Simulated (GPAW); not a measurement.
Planning a run of GPAW 26.7.0 on Sr2TaGaO6 (I4/m). The input:

```python
import json
import numpy as np
from gpaw.mpi import world
from gpaw import GPAW

calc = GPAW('gs.gpw').fixed_density(kpts={'size': (6, 6, 6), 'gamma': True},
    nbands=190,
    convergence={'bands': 163},
    txt='nscf.txt')
calc.write('full.gpw', mode='all')
res = {}
kpts = calc.get_ibz_k_points()
res['kpts'] = kpts
res['eigenvalues'] = [calc.get_eigenvalues(kpt=k) for k in range(len(kpts))]
res['n_electrons'] = calc.get_number_of_electrons()

if world.rank == 0:
    with open('result.json', 'w') as f:
        json.dump(res, f, default=lambda x: x.tolist())
```

```sh
mpirun -n 4 gpaw python run.py
```

The stored states that it reads are on a 6×6×6 mesh. The structure is tetragonal, space group I4/m (No. 87). The conventional cell has a = 5.575 Å, b = 5.575 Å, c = 7.895 Å, α = 90.00°, β = 90.00°, γ = 90.00°. Nearest to Sr lie 12 O at 2.70 to 2.89 Å. Ta has 6 O at 1.97 to 1.98 Å nearest. Nearest to Ga lie 6 O at 1.97 to 1.98 Å. Nearest to O lie 1 Ga at 1.97 Å and 1 Ta at 1.97 Å and 4 Sr at 2.79 Å. Nearest to O lie 1 Ga at 1.98 Å and 1 Ta at 1.98 Å and 4 Sr at 2.70 to 2.89 Å. Farther neighbours and most contacts between anions are not listed.

Question: Estimate wall time and host memory on 4 MPI ranks of Arm Neoverse V1, shared host.

It took 3.5 min; on shared hardware allow 1.7 min to 6.9 min. Peak host memory was 1.6 GiB.

[Paths, hosts, dates, memory and timing lines, banners, echoed tables and standing remarks are left out of the program output.]

[Logs are printed without paths, hosts, clocks, repeated set-up lines and the standing remarks that a program may print on its own settings, such as how far it seeks lower states.]

[Runs of the session that timed out or met a known fault of the program may be left out.]

[Hosts, paths, dates, database ids (printed as entryN), source tags and the programs' standing remarks are cut or masked in the printed files.]
